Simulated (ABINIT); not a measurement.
# Quasiparticle gap of LiTaO3 (R3c) in ABINIT, part 3 of 3

How does a plane-wave GW calculation on LiTaO3 (R3c) run from the first input to the gap?

ABINIT 10.8.3; PBE and many-body steps on it, plane waves. Known limits of the many-body steps: not at the basis limit; no spin-orbit coupling; coarse k mesh.

So far. Step 4 (Empty states on the mesh, 2×2×2 mesh, 217 bands): On this mesh the gap is 3.950 eV. Step 5 (Screening, 2×2×2 mesh, 199 bands, screening to 106.1 eV): Local fields lower ε∞ by 8 %. On a Γ-centred mesh this coarse the value itself is usually too large, while a short band sum pulls it down.

## 6. Self-energy, 2×2×2 mesh, 199 bands, screening to 106.1 eV

The self-energy is evaluated for the states that the input lists, and the levels follow from it, in one-shot runs by the linearised quasiparticle equation.

This step: G0W0 on PBE, plane waves, norm-conserving pseudopotentials.

run.abi reads:

```
acell 3*1.0 Angstrom
rprim 
  2.576999999999 1.487831643701 4.594333333300
  -2.576999999999 1.487831643701 4.594333333300
  -0.000000000000 -2.975663287402 4.594333333300
ntypat 3
znucl 3 73 8
natom 10
typat 1 1 2 2 3 3 3 3 3 3
xred 
  0.280800000000 0.280800000000 0.280800000000
  0.780800000000 0.780800000000 0.780800000000
  0.000900000000 0.000900000000 0.000900000000
  0.500900000000 0.500900000000 0.500900000000
  0.119270000000 0.363700000000 0.726430000000
  0.726430000000 0.119270000000 0.363700000000
  0.363700000000 0.726430000000 0.119270000000
  0.226430000000 0.863700000000 0.619270000000
  0.863700000000 0.619270000000 0.226430000000
  0.619270000000 0.226430000000 0.863700000000
pp_dirpath "pseudos"
pseudos "Li.upf, Ta.upf, O.upf"
ecut 36
ngkpt 2 2 2
nshiftk 1
shiftk 0 0 0
kptopt 1
chksymbreak 0
istwfk *1
occopt 1
irdwfk 1
optdriver 4
nband 199
gwcalctyp 0
ecutsigx 36
symsigma 1
nkptgw 4
kptgw 
  0.0000000000 0.0000000000 0.0000000000
  0.5000000000 0.0000000000 0.0000000000
  0.5000000000 0.5000000000 0.0000000000
  0.5000000000 0.5000000000 0.5000000000
bdgw 
  17 40
  17 40
  17 40
  17 40
ecuteps 3.9
irdscr 1
ppmodel 1
indata_prefix "in"
outdata_prefix "out"
tmpdata_prefix "tmp"
```

Command:

```console
> OMP_NUM_THREADS=1 mpirun -n 4 abinit run.abi > log
```

Numbers of over 12 decimals in the logs are rounded to 6 here.

What it wrote:

```text
.Version 10.8.3 of ABINIT. v10.8.2 released Aug 2026.

 Symmetries : space group R3 c (#161); Bravais hR (rhombohedral)
[... echo of the input left out ...]
== DATASET  1 ==================================================================
-   mpi_nproc: 4, omp_nthreads: 1 (-1 if OMP is not activated)

--- !DatasetInfo
iteration_state: {dtset: 1, }
dimensions: {natom: 10, nkpt: 4, mband: 199, nsppol: 1, nspinor: 1, nspden: 1, mpw: 7372, }
cutoff_energies: {ecut:  36.0, pawecutdg:  -1.0, }
electrons: {nelect:   6.80000000E+01, charge:   0.00000000E+00, occopt:   1.00000000E+00, tsmear:   1.00000000E-02, }

 SIGMA: Calculation of the GW corrections

 Based on a program developped by R.W. Godby, V. Olevano, G. Onida, and L. Reining.
 Incorporated in ABINIT by V. Olevano, G.-M. Rignanese, and M. Torrent.
.Using double precision arithmetic ; gwpc =  8

[... cell and pseudopotentials left out ...]
--------------------------------------------------------------------------------

 ==== K-mesh for the wavefunctions ====
 Number of points in the irreducible wedge :     4
[... list of points left out ...]
 Together with  6 symmetry operations and time-reversal symmetry
 yields     8 points in the full Brillouin Zone.

 ==== Q-mesh for screening function ====
 Number of points in the irreducible wedge :     4
[... list of points left out ...]
 Together with  6 symmetry operations and time-reversal symmetry
 yields     8 points in the full Brillouin Zone.

 vcoul_init : cutoff-mode = AUXILIARY_FUNCTION
 q-points for optical limit:   1
     1)      0.000010    0.000020    0.000030
 setmesh: FFT mesh size selected  =    60x   60x   60
          total number of points  =       216000

 Number of electrons calculated from density =   68.0000; Expected =   68.0000
 average of density, n =  0.095339
 r_s =    1.3579
 omega_plasma =   29.7845 [eV]

 === KS Band Gaps ===
  >>>> For spin  1
   Minimum direct gap =   3.9498 [eV], located at k-point      :   0.0000  0.0000  0.0000
   Fundamental gap    =   3.9498 [eV], Top of valence bands at :   0.0000  0.0000  0.0000
                                       Bottom of conduction at :   0.0000  0.0000  0.0000
 SIGMA fundamental parameters:
 PLASMON POLE MODEL  1
 number of plane-waves for SigmaX                 7325
 number of plane-waves for SigmaC and W            277
 number of plane-waves for wavefunctions          7325
 number of bands                                   199
 number of independent spin polarizations            1
 number of spinorial components                      1
 number of k-points in IBZ                           4
 number of q-points in IBZ                           4
 number of symmetry operations                       6
 number of k-points in BZ                            8
 number of q-points in BZ                            8
 number of frequencies for dSigma/dE                 9
 frequency step for dSigma/dE [eV]                0.25
 number of omega for Sigma on real axis              0
 max omega for Sigma on real axis  [eV]           0.00
 zcut for avoiding poles [eV]                     0.10

 EPSILON^-1 parameters (SCR file):
 dimension of the eps^-1 matrix on file            277
 dimension of the eps^-1 matrix used               277
 number of plane-waves for wavefunctions          7325
 number of bands                                   199
 number of q-points in IBZ                           4
 number of frequencies                               2
 number of real frequencies                          1
 number of imag frequencies                          1

 matrix elements of self-energy operator (all in [eV])

 Perturbative Calculation

--- !SelfEnergy_ee
iteration_state: {dtset: 1, }
kpoint     : [   0.000,    0.000,    0.000, ]
spin       : 1
KS_gap     :    3.950
QP_gap     :    5.548
Delta_QP_KS:    1.598
data: !SigmaeeData |
     Band     E0 <VxcDFT>   SigX SigC(E0)      Z dSigC/dE  Sig(E)    E-E0       E
       17  -0.400 -16.963 -22.591   4.962   0.778  -0.286 -17.480  -0.518  -0.918
       18  -0.344 -18.343 -23.587   4.865   0.781  -0.280 -18.640  -0.296  -0.640
       19  -0.344 -18.343 -23.587   4.865   0.781  -0.280 -18.640  -0.296  -0.640
       20   0.030 -16.342 -21.676   4.662   0.792  -0.262 -16.874  -0.532  -0.502
       21   0.030 -16.342 -21.676   4.662   0.792  -0.262 -16.874  -0.532  -0.502
       22   0.316 -16.644 -22.039   4.701   0.799  -0.252 -17.199  -0.555  -0.238
       23   2.010 -18.101 -23.181   4.611   0.791  -0.265 -18.471  -0.370   1.639
       24   2.010 -18.101 -23.181   4.611   0.791  -0.265 -18.471  -0.370   1.639
       25   2.184 -18.475 -23.352   4.516   0.792  -0.263 -18.760  -0.286   1.898
       26   3.014 -18.272 -23.249   4.632   0.787  -0.270 -18.544  -0.272   2.742
[...]
--- !SelfEnergy_ee
iteration_state: {dtset: 1, }
kpoint     : [   0.500,    0.000,    0.000, ]
spin       : 1
KS_gap     :    4.948
QP_gap     :    6.666
Delta_QP_KS:    1.718
data: !SigmaeeData |
     Band     E0 <VxcDFT>   SigX SigC(E0)      Z dSigC/dE  Sig(E)    E-E0       E
[...]
--- !SelfEnergy_ee
iteration_state: {dtset: 1, }
kpoint     : [   0.500,    0.500,    0.000, ]
spin       : 1
KS_gap     :    4.242
QP_gap     :    5.895
Delta_QP_KS:    1.653
data: !SigmaeeData |
     Band     E0 <VxcDFT>   SigX SigC(E0)      Z dSigC/dE  Sig(E)    E-E0       E
[...]
--- !SelfEnergy_ee
iteration_state: {dtset: 1, }
kpoint     : [   0.500,    0.500,    0.500, ]
spin       : 1
KS_gap     :    5.580
QP_gap     :    7.318
Delta_QP_KS:    1.738
data: !SigmaeeData |
     Band     E0 <VxcDFT>   SigX SigC(E0)      Z dSigC/dE  Sig(E)    E-E0       E
[...]
36   9.595 -16.352 -10.148  -4.154   0.830  -0.205 -14.651   1.701  11.296
       37   9.877 -17.473 -11.164  -4.028   0.823  -0.215 -15.596   1.877  11.754
       38   9.877 -17.473 -11.164  -4.028   0.823  -0.215 -15.596   1.877  11.754
       39   9.877 -17.473 -11.164  -4.028   0.823  -0.215 -15.596   1.877  11.754
       40   9.877 -17.473 -11.164  -4.028   0.823  -0.215 -15.596   1.877  11.754

 New Fermi energy :        2.604568E-01 Ha ,    7.087392E+00 eV

 === QP Band Gaps ===
  >>>> For spin  1
   Minimum direct gap =   5.5482 [eV], located at k-point      :   0.0000  0.0000  0.0000
   Fundamental gap    =   5.5482 [eV], Top of valence bands at :   0.0000  0.0000  0.0000
                                       Bottom of conduction at :   0.0000  0.0000  0.0000

== END DATASET(S) ==============================================================
================================================================================

 -outvars: echo values of variables after computation  --------
           etotal      0.0000000000E+00
            nband         199
             nkpt           4
          spgroup         161
 [... the other variables as echoed above ...]

 Calculation completed.
```

Run time: 1.9 min. Hardware: 4 MPI ranks of Arm Neoverse V1, shared host; peak memory 2.4 GiB; 7.6 min of CPU time.

Numbers from this step:

| Property | Result |
| --- | --- |
| G0W0 gap on the mesh | 5.548 eV |
| starting gap on the mesh | 3.950 eV |
| k of the valence top | 0, 0, 0 |
| k of the conduction bottom | 0, 0, 0 |
| Z at the valence top | 0.788 |
| Z at the conduction bottom | 0.836 |
| least direct G0W0 gap on the computed points | 5.548 eV |

The gap on the mesh goes from 3.95 eV to 5.55 eV, a correction of +1.60 eV. The start differs from the 3.93 eV found before because the two sample other k points.

Limits: finite bands, cutoff and mesh; no spin-orbit coupling; coarse k mesh. v1 is the top filled band, c1 the lowest empty one. Levels before and after the correction, in eV, zero at the valence-band top of each column:

```tsv
	conduction bottom	valence top
Kohn-Sham	3.95	0.00
G0W0	5.55	0.00
```

```tsv
	level	energy (eV)
Kohn-Sham	Γ v4	-0.467
Kohn-Sham	Γ v3	-0.351
Kohn-Sham	Γ v2-v1	0.000
Kohn-Sham	Γ c1-c2	3.950
Kohn-Sham	Γ c3	4.289
Kohn-Sham	Γ c4	5.980
G0W0	Γ v4	-0.521
G0W0	Γ v3	-0.373
G0W0	Γ v2-v1	0.000
G0W0	Γ c1-c2	5.548
G0W0	Γ c3	5.885
G0W0	Γ c4	7.913
```

## 7. Where the time went

Times are wall times on 4 MPI ranks of Arm Neoverse V1, shared host, good to a factor of about two.

```tsv
step	time	share	memory (GiB)
ground state	3.3 min	36 %	0.66
bands along the symmetry lines	69 s	12 %	0.52
empty states on the mesh	89 s	16 %	0.5
screening	83 s	15 %	2.1
self-energy	1.9 min	21 %	2.4
```

## 8. What came out

| Quantity | Value |
| --- | --- |
| PBE gap | 3.93 eV, indirect (only 20 meV under the direct gap) |
| G0W0 gap on the mesh | 5.55 eV |
| G0W0 gap over the zone (rigid shift) | 5.53 eV |
| GW settings | 2×2×2 mesh, 199 bands, screening to 106.1 eV, Godby-Needs plasmon pole |
| known limits | not at the basis limit; no spin-orbit coupling; coarse k mesh |

What this shows: G0W0 moves the gap on the mesh from 3.95 eV to 5.55 eV (+1.60 eV), with Z of 0.79 and 0.84 at the edges. The mesh misses the band edges by 0.02 eV in all; a rigid shift gives 5.53 eV for the zone. Local fields lower the RPA ε∞ on this mesh from 5.48 to 5.06; a Γ-centred mesh this coarse tends to raise both, most where the direct gap is narrow, while a short band sum lowers them. The dearest step here is «ground state». Bands and cutoff are finite, so the gap is not at the basis limit. The miss can reach some tenths of an eV and take either sign; the mesh is an error of its own. The 2×2×2 mesh is coarse for this cell, which bears on the long-range parts of exchange and screening. The many-body steps are scalar-relativistic: spin-orbit coupling is not in them.

[Paths, hosts, dates, memory and timing lines, banners, echoed tables and standing remarks are left out of the program output.]

[Logs are printed without paths, hosts, clocks, repeated set-up lines and the standing remarks that a program may print on its own settings, such as how far it seeks lower states.]

[Runs of the session that timed out or met a known fault of the program may be left out.]

[Hosts, paths, dates, database ids (printed as entryN), source tags and the programs' standing remarks are cut or masked in the printed files.]

[G0W0 gaps are taken among the corrected bands and points alone; a level outside them can change the order at an edge.]

[Where the unnamed code stands beside ABINIT at settings called matched, ABINIT's density can come from a denser mesh and the files from another edition; pairs whose starting gaps differed by over 0.03 eV were left out, so agreement reads better than it is.]
